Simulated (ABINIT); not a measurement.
Two runs on BaMg2Sb2 (P-3m1).

Symmetry: P-3m1, No. 164, trigonal system. The conventional cell has a = 4.770 Å, b = 4.770 Å, c = 8.100 Å, α = 90.00°, β = 90.00°, γ = 120.00°. Ba has 6 Sb at 3.51 Å nearest. Nearest to Mg lie 4 Sb at 2.89 Å. Nearest to Sb lie 4 Mg at 2.89 Å and 3 Ba at 3.51 Å. Farther neighbours are not listed.

```xyz
5
Lattice="4.7700 0.0000 0.0000 -2.3850 4.1309 0.0000 0.0000 0.0000 8.1000" Properties=species:S:1:pos:R:3 pbc="T T T"
Ba    0.0000    0.0000    0.0000
Mg    0.0000    2.7540    5.0601
Mg    2.3850    1.3770    3.0399
Sb    0.0000    2.7540    2.1708
Sb    2.3850    1.3770    5.9292
```

The cell and positions come from the Crystallography Open Database and are kept as given unless a step says otherwise. Spin-orbit coupling is left out unless a run names it.

The first (ABINIT, G0W0 on LDA, norm-conserving files, 3×3×1 mesh, 143 bands, screening to 106.1 eV, Godby-Needs plasmon pole) moved the gap on the mesh from 1.04 eV to 1.35 eV.

What gap does the second give (ABINIT, evGW on LDA, norm-conserving files, 3×3×1 mesh, 143 bands, screening to 106.1 eV, Godby-Needs plasmon pole, carried to self-consistency)?

1.47 eV, that is +0.12 eV from the first. Updating W too weakens the screening and widens the gap further.

A denser mesh or path gives a starting gap of 0.78 eV: the GW mesh misses a band edge, so its gaps are not the fundamental one.

The 3×3×1 mesh is coarse for this cell, which bears on the long-range parts of exchange and screening.

Wall times in the study that this comes from, which may hold more runs than are used here (ABINIT, LDA, BaMg2Sb2, 5 atoms, cutoff 40 Ha), on shared hosts:

| run | k-mesh | bands | screening cutoff | frequencies | hardware | runs | wall time |
| --- | --- | --- | --- | --- | --- | --- | --- |
| SCF | 6×6×4 | – | – | – | 4 MPI ranks of Intel Xeon Platinum 8259CL at 2.50GHz (Skylake/Cascade Lake) | 1 | 5.4 min |
| states at fixed density | 3×3×1 | 157 | – | – | 3 MPI ranks of Intel Xeon Platinum 8259CL at 2.50GHz (Skylake/Cascade Lake) | 1 | 2.5 min |
| screening | 3×3×1 | 143 | 3.9 Ha | plasmon pole | 4 MPI ranks of Intel Xeon Platinum 8259CL at 2.50GHz (Skylake/Cascade Lake) | 1 | 99 s |
| G0W0 self-energy | 3×3×1 | 143 | 3.9 Ha | plasmon pole | 4 MPI ranks of Intel Xeon Platinum 8259CL at 2.50GHz (Skylake/Cascade Lake) | 1 | 32 s |
| screening, one cycle | 3×3×1 | 143 | 3.9 Ha | plasmon pole | 4 MPI ranks of Intel Xeon Platinum 8259CL at 2.50GHz (Skylake/Cascade Lake) | 4 | 45 to 54 s each |
| evGW self-energy, one cycle | 3×3×1 | 143 | 3.9 Ha | plasmon pole | 4 MPI ranks of Intel Xeon Platinum 8259CL at 2.50GHz (Skylake/Cascade Lake) | 2 | 99 s to 1.8 min each |

Each time is that of one step. Some steps read the files of earlier runs, which need not all be listed here.

[Paths, hosts, dates, memory and timing lines, banners, echoed tables and standing remarks are left out of the program output.]

[Logs are printed without paths, hosts, clocks, repeated set-up lines and the standing remarks that a program may print on its own settings, such as how far it seeks lower states.]

[Runs of the session that timed out or met a known fault of the program may be left out.]

[Hosts, paths, dates, database ids (printed as entryN), source tags and the programs' standing remarks are cut or masked in the printed files.]

[G0W0 gaps are taken among the corrected bands and points alone; a level outside them can change the order at an edge.]

[Where the unnamed code stands beside ABINIT at settings called matched, ABINIT's density can come from a denser mesh and the files from another edition; pairs whose starting gaps differed by over 0.03 eV were left out, so agreement reads better than it is.]
